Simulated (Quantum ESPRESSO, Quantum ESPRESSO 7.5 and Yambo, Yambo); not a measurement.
**CsI (Pm-3m): G0W0 on several meshes in Yambo**

How does the mesh move the gap of CsI (Pm-3m)?

Program: Quantum ESPRESSO 7.5 and Yambo 5.3.0. Level of theory: PBE and many-body steps on it, plane waves. Results are calculated unless marked as measured.

Most raw output is cut from this account.

**1. The starting structure**

Symmetry: Pm-3m, No. 221, cubic system. The conventional cell has a = 4.567 Å, b = 4.567 Å, c = 4.567 Å, α = 90.00°, β = 90.00°, γ = 90.00°. Cs has 8 I at 3.95 Å nearest. Nearest to I lie 8 Cs at 3.95 Å. Farther neighbours and most contacts between anions are not listed.

The cell and positions come from the Crystallography Open Database and are kept as given unless a step says otherwise. Spin-orbit coupling is left out unless a step names it.

**2. Empty states on the mesh, 4×4×4 mesh, 414 bands**

This step: Quantum ESPRESSO 7.5; DFT, PBE, plane waves, norm-conserving pseudopotentials.

The sums over transitions need many empty states on a uniform mesh; this step solves for them.

Input file pw.in:

```
&control
  calculation = 'nscf'
  prefix = 'x'
  outdir = 'o'
  pseudo_dir = 'pseudo'
/
&system
  ibrav = 0
  nat = 2
  ntyp = 2
  ecutwfc = 76.0
  nbnd = 414
  force_symmorphic = .true.
/
&electrons
  conv_thr = 1e-9
  electron_maxstep = 80
  diago_full_acc = .true.
  diago_thr_init = 5e-6
/
ATOMIC_SPECIES
  Cs 132.91 Cs.upf
  I 126.9 I.upf
CELL_PARAMETERS angstrom
  4.5667000000 0.0000000000 0.0000000000
  0.0000000000 4.5667000000 0.0000000000
  0.0000000000 0.0000000000 4.5667000000
ATOMIC_POSITIONS crystal
  Cs 0.0000000000 0.0000000000 0.0000000000
  I 0.5000000000 0.5000000000 0.5000000000
K_POINTS automatic
  4 4 4 0 0 0
```

Started as:

```bash
> OMP_NUM_THREADS=1 mpirun -n 4 pw.x -nk 4 -in pw.in > pw.out
```

The job ended after 2.6 min (4 MPI ranks of Arm Neoverse V1, shared host; peak memory 1.3 GiB).

Numbers from this step:

| Quantity | Value |
| --- | --- |
| gap | 3.887 eV |
| k of the valence top | 0, -0.5, -0.5 |
| k of the conduction bottom | 0, 0, 0 |
| least direct gap | 3.973 eV |
| k points computed | 10 |
| lowest point of the top converged band, above the valence top | 140.7571 eV |

On this mesh the gap is 3.887 eV.

The density comes from a self-consistent run that is not shown.

**3. Conversion and set-up**

This step: Yambo 5.3.0; conversion and set-up on PBE, plane waves, norm-conserving pseudopotentials.

The states are converted to the many-body program's format and the q mesh is built.

Started as:

```bash
> (cd o/x.save; p2y > p2y.log; mv SAVE ../..); yambo > setup.log
```

**4. 4×4×4**

G0W0 replaces the xc potential by the self-energy, built once from these orbitals. Only a window of levels is corrected, while the sums run over the empty bands that the input names.

This step: G0W0 on PBE, plane waves, norm-conserving pseudopotentials.

Input file gw2.in:

```
HF_and_locXC
gw0
dyson
ppa
em1d
rim_cut
RandQpts= 1000000
RandGvec= 1 RL
EXXRLvcs= 76 Ry
VXCRLvcs= 304 Ry
Chimod= "HARTREE"
% BndsRnXp
 1 | 179 |
%
NGsBlkXp= 11.5 Ry
% LongDrXp
 1 | 1 | 1 |
%
% GbndRnge
 1 | 179 |
%
DysSolver= "n"
ExtendOut
PPAPntXp= 27.21138 eV
% QPkrange
 6 | 6 | 16 | 19 |
 1 | 1 | 16 | 19 |
%
```

Started as:

```bash
> OMP_NUM_THREADS=1 mpirun -n 4 yambo -F gw2.in -J gw2 -C gw2 > gw2.log
```

This step gave:

```yaml
g0w0_gap_on_the_points_computed: 5.676 eV
starting_gap_on_the_mesh: 3.887 eV
k_of_the_valence_top: 0, -0.5, -0.5
k_of_the_conduction_bottom: 0, 0, 0
least_direct_g0w0_gap_on_the_computed_points: 5.776 eV
z_at_the_valence_top: 0.8177
z_at_the_conduction_bottom: 0.8558
```

The gap on the mesh goes from 3.89 eV to 5.68 eV, a correction of +1.79 eV.

**5. Empty states on the mesh, 2×2×2 mesh, 179 bands**

This step: Quantum ESPRESSO 7.5; DFT, PBE, plane waves, norm-conserving pseudopotentials.

pw.in, as its differences from that of step 2:

```diff
@@ -11,3 +11,3 @@
   ecutwfc = 76.0
-  nbnd = 414
+  nbnd = 179
   force_symmorphic = .true.
@@ -31,2 +31,2 @@
 K_POINTS automatic
-  4 4 4 0 0 0
+  2 2 2 0 0 0
```

Started as:

```bash
> OMP_NUM_THREADS=1 mpirun -n 4 pw.x -nk 4 -in pw.in > pw.out
```

Run time: 16 s. Hardware: 4 MPI ranks; peak memory 0.63 GiB.

This step gave:

```
gap                                                           : 3.887 eV
k of the valence top                                          : 0, -0.5, -0.5
k of the conduction bottom                                    : 0, 0, 0
least direct gap                                              : 3.973 eV
k points computed                                             : 4
lowest point of the top converged band, above the valence top : 73.2487 eV
```

On this mesh the gap is 3.887 eV.

**6. Conversion and set-up**

This step: Yambo 5.3.0; conversion and set-up on PBE, plane waves, norm-conserving pseudopotentials.

Started as:

```bash
> (cd o/x.save; p2y > p2y.log; mv SAVE ../..); yambo > setup.log
```

**7. 2×2×2**

This step: G0W0 on PBE, plane waves, norm-conserving pseudopotentials.

gw11.in, as its differences from gw2.in of step 4:

```diff
@@ -25,3 +25,3 @@
 % QPkrange
- 6 | 6 | 16 | 19 |
+ 3 | 3 | 16 | 19 |
  1 | 1 | 16 | 19 |
```

Started as:

```bash
> OMP_NUM_THREADS=1 mpirun -n 4 yambo -F gw11.in -J gw11 -C gw11 > gw11.log
```

Numbers from this step:

* G0W0 gap on the points computed: 5.535 eV
* starting gap on the mesh: 3.887 eV
* k of the valence top: 0, -0.5, -0.5
* k of the conduction bottom: 0, 0, 0
* least direct G0W0 gap on the computed points: 5.627 eV
* Z at the valence top: 0.8158
* Z at the conduction bottom: 0.8512

Against G0W0 in Yambo (4×4×4 mesh, 179 bands, screening to 156.5 eV, Godby-Needs plasmon pole), the gap moves by −0.141 eV.

**8. The runs together**

| run | mesh | bands | screening cutoff (eV) | DFT gap (eV) | gap on the mesh (eV) | direct (eV) |
| --- | --- | --- | --- | --- | --- | --- |
| 4×4×4 | 4×4×4 | 179 | 156.5 | 3.887 | 5.676 | 5.776 |
| 2×2×2 | 2×2×2 | 179 | 156.5 | 3.887 | 5.535 | 5.627 |

**9. Results**

```yaml
4x4x4: 5.676 eV
2x2x2: 5.535 eV
known_limits: not at the basis limit; no spin-orbit coupling; coarse k mesh
```

What this shows: 2×2×2: −0.141 eV against 4×4×4. Bands and cutoff are finite, so the gap is not at the basis limit. The miss can reach some tenths of an eV and take either sign; the mesh is an error of its own. In the G0W0 runs levels were corrected at 2 k points alone, so a gap called «on the mesh» is the least over those, and an edge elsewhere would be missed. The many-body steps are scalar-relativistic: spin-orbit coupling is not in them.

[Paths, hosts, dates, memory and timing lines, banners, echoed tables and standing remarks are left out of the program output.]

[Logs are printed without paths, hosts, clocks, repeated set-up lines and the standing remarks that a program may print on its own settings, such as how far it seeks lower states.]

[Runs of the session that timed out or met a known fault of the program may be left out.]

[Hosts, paths, dates, database ids (printed as entryN), source tags and the programs' standing remarks are cut or masked in the printed files.]
